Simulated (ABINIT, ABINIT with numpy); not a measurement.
# Zero-point renormalisation of the gap of BN (scaled on purpose to 1.04 of the tabulated volume) by perturbation theory, part 2 of 2

Wanted: Fan–Migdal and Debye–Waller terms at the band edges of BN (scaled on purpose to 1.04 of the tabulated volume), and their convergence with the wavevector mesh.

ABINIT 10.8.3; DFT LDA, scalar-relativistic, plane waves, PseudoDojo norm-conserving pseudopotentials.

So far. Step 9 (Self-energy, k-mesh 24×24×24, fine mesh 24×24×24): On the mass shell the zero-point shift moves by +4 meV from the mesh before.

### 10. Self-energy on 24×24×24, no Fröhlich term, k-mesh 24×24×24, fine mesh 24×24×24

The input, eph_q24-nofrohl.abi:

```
# electron-phonon self-energy
optdriver 7
eph_task 4
getddb_filepath "merged_DDB"
getdvdb_filepath "merged_DVDB"
getwfk_filepath "nscf24_14o_WFK"
getpot_filepath "gso_POT"
ddb_ngqpt 4 4 4
eph_ngqpt_fine 24 24 24
eph_stern 1
eph_intmeth 1
zcut 0.01 eV
tmesh 0.0 100.0 9
gw_qprange 0
symsigma 1
eph_frohl_ntheta 0
nfreqsp 241
freqspmax 2.4 eV
prtphdos 0
mixprec 1
boxcutmin 1.1
tolwfr 1.0d-14

# basis, mesh and filling
ecut 42.0
ngkpt 24 24 24
nshiftk 1
shiftk 0.0 0.0 0.0
istwfk *1
occopt 1
nband 14
nstep 100
diemac 9.0
prtebands 0
prtgsr 0

# cell and atoms
acell 3*1.0 Angstrom
rprim 
    -1.836859012 0.0 1.836859012
    0.0 1.836859012 1.836859012
    -1.836859012 1.836859012 0.0
ntypat 2
znucl 5 7
natom 2
typat 1 2
xred 
    0.0 0.0 0.0
    0.75 0.75 0.75
pp_dirpath "./pseudo"
pseudos "B.upf, N.upf"
```

Started as:

```bash
> OMP_NUM_THREADS=1 mpirun -n 5 abinit eph_q24-nofrohl.abi > eph_q24-nofrohl.log
```

Wall time 47 s (5 MPI ranks of Intel Xeon at 2.80GHz (Skylake/Cascade Lake), shared host); peak memory 0.19 GiB; 3.9 min of CPU time.

Numbers from this step:

```
zero-point shift, linearised       : -296 meV
zero-point shift on the mass shell : -359 meV
valence shift                      : 175 meV, on the mass shell, 0 K
conduction shift                   : -184 meV, on the mass shell, 0 K
gap shift at 300 K                 : -371 meV
```

Bands 1 to 4 are filled; E_QP and Z are left blank where the level sits near a pole and the linearised equation fails. Self energy, by row:

```tsv
T (K)	k1	k2	k3	band	E_KS (eV)	E_QP (eV)	E_QP - E_KS (eV)	Re Sigma(E_KS) (eV)	Im Sigma(E_KS) (eV)	Z	Fan-Migdal (eV)	Debye-Waller (eV)
0	0	0	0	2	7.388	7.524	0.136	0.175	-0.003	0.778	-2.314	2.489
0	0	0	0	3	7.388	7.524	0.136	0.175	-0.003	0.778	-2.314	2.489
0	0	0	0	4	7.388	7.524	0.136	0.175	-0.003	0.778	-2.314	2.489
0	0	0	0	5	15.9	-	-	-0.283	-0.271	-	-1.868	1.585
0	0	0	0	6	15.9	-	-	-0.283	-0.271	-	-1.868	1.585
0	0	0	0	7	15.9	-	-	-0.283	-0.271	-	-1.868	1.585
300	0	0	0	2	7.388	7.528	0.14	0.18	-0.004	0.776	-2.787	2.968
300	0	0	0	3	7.388	7.528	0.14	0.18	-0.004	0.776	-2.787	2.968
300	0	0	0	4	7.388	7.528	0.14	0.18	-0.004	0.776	-2.787	2.968
300	0	0	0	5	15.9	-	-	-0.297	-0.29	-	-2.15	1.853
300	0	0	0	6	15.9	-	-	-0.297	-0.29	-	-2.15	1.853
300	0	0	0	7	15.9	-	-	-0.297	-0.29	-	-2.15	1.853
600	0	0	0	2	7.388	7.582	0.194	0.216	-0.017	0.902	-4.09	4.306
600	0	0	0	3	7.388	7.582	0.194	0.216	-0.017	0.902	-4.09	4.306
600	0	0	0	4	7.388	7.582	0.194	0.216	-0.017	0.902	-4.09	4.306
600	0	0	0	5	15.9	-	-	-0.366	-0.374	-	-2.997	2.631
600	0	0	0	6	15.9	-	-	-0.366	-0.374	-	-2.997	2.631
600	0	0	0	7	15.9	-	-	-0.366	-0.374	-	-2.997	2.631
0	0.5	0.5	0	3	2.689	-	-	0.065	-0.215	-	-1.641	1.706
0	0.5	0.5	0	4	2.689	-	-	0.065	-0.215	-	-1.641	1.706
0	0.5	0.5	0	5	11.74	11.58	-0.16	-0.184	-0.001	0.871	-0.56	0.376
300	0.5	0.5	0	3	2.689	-	-	0.068	-0.225	-	-1.959	2.026
300	0.5	0.5	0	4	2.689	-	-	0.068	-0.225	-	-1.959	2.026
300	0.5	0.5	0	5	11.74	11.57	-0.171	-0.191	-0.002	0.898	-0.631	0.44
600	0.5	0.5	0	3	2.689	-	-	0.066	-0.273	-	-2.863	2.929
600	0.5	0.5	0	4	2.689	-	-	0.066	-0.273	-	-2.863	2.929
600	0.5	0.5	0	5	11.74	-	-	-0.227	-0.019	-	-0.851	0.625
```

Non-adiabatic Allen-Heine-Cardona theory, fixed cell. Table of shift of the fundamental gap, on the mass shell by temperature:

```tsv
temperature (K)	shift of the fundamental gap, on the mass shell (meV)
0	-359
100	-359
200	-362
300	-371
400	-388
500	-412
600	-443
700	-476
800	-513
```

This run: without the analytic Froehlich term at the zone centre.

Side by side:

```tsv
quantity	this run	reference run on the same mesh	difference
zero-point shift on the mass shell (meV)	-359	-409	50
valence shift (meV, on the mass shell, 0 K)	175	200	-25
conduction shift (meV, on the mass shell, 0 K)	-184	-209	25
gap shift at 300 K (meV)	-371	-420	49
```

The two runs differ clearly in the valence shift: 175 meV, on the mass shell, 0 K against 200 meV, on the mass shell, 0 K.

### 11. Convergence with the mesh

This step: DFT LDA, scalar-relativistic, plane waves, PseudoDojo norm-conserving pseudopotentials (ABINIT with numpy post-processing).

Hardware: a CPU of Intel Xeon at 2.80GHz (Skylake/Cascade Lake), shared host.

Fundamental gap on each mesh; potentials interpolated from the coarse mesh. Series, by row:

```tsv
mesh of the sum	Kohn-Sham gap (eV)	zero-point shift, linearised quasiparticle equation (meV)	zero-point shift on the mass shell (meV)	the same without the Froehlich term at the zone centre (meV)	shift at 300 K on the mass shell (meV)	CPU time with the phonons (s)
4x4x4	4.352	-392	-629	-385	-636	3429
8x8x8	4.352	-390	-453	-312	-464	3455
16x16x16	4.352	-353	-413	-340	-424	3573
24x24x24	4.352	-337	-409	-359	-420	3892
```

### 12. Summary of results

| Property | Result |
| --- | --- |
| Kohn–Sham gap | 4.35 eV |
| zero-point shift of the gap, 4×4×4 wavevectors | -629 meV on the mass shell, -392 meV linearised |
| zero-point shift of the gap, 8×8×8 wavevectors | -453 meV on the mass shell, -390 meV linearised |
| zero-point shift of the gap, 16×16×16 wavevectors | -413 meV on the mass shell, -353 meV linearised |
| zero-point shift of the gap, 24×24×24 wavevectors | -409 meV on the mass shell, -337 meV linearised |
| shift at 300 K, densest mesh | -420 meV |

What this shows: Zero-point motion shifts the gap of BN (scaled on purpose to 1.04 of the tabulated volume) by -409 meV on the densest mesh, 9 % of the Kohn–Sham gap, and heating to 300 K adds -11 meV. The cell is of space group F-43m, at a pressure of -27 GPa at this level. On the densest mesh the valence top moves by +200 meV and the conduction bottom by -209 meV at 0 K. The last refinement of the mesh changed the shift by +4 meV, which is small against the shift. The Fröhlich pole makes the plain sum converge as a + b/N at large N. The last two meshes, N = 16 and 24, extrapolate to a = -397 meV, against -409 meV with the analytic term on the densest mesh; coarser meshes do not yet follow the law. Without the analytic Fröhlich term at the zone centre the densest mesh gives -359 meV against -409 meV with it. The difference is the size of the analytic term on this mesh. Thermal expansion and anharmonic terms are left out, and cutoffs and meshes are modest. On the mass shell means the self-energy taken at the Kohn–Sham level; linearised means that value times the weight Z.

[Launcher and loader lines and one remark on files are left out of these logs.]

[Logs are printed without paths, hosts, clocks, repeated set-up lines and the standing remarks that a program may print on its own settings, such as how far it seeks lower states.]

[Hosts, paths, dates, database ids (printed as entryN), source tags and the programs' standing remarks are cut or masked in the printed files.]
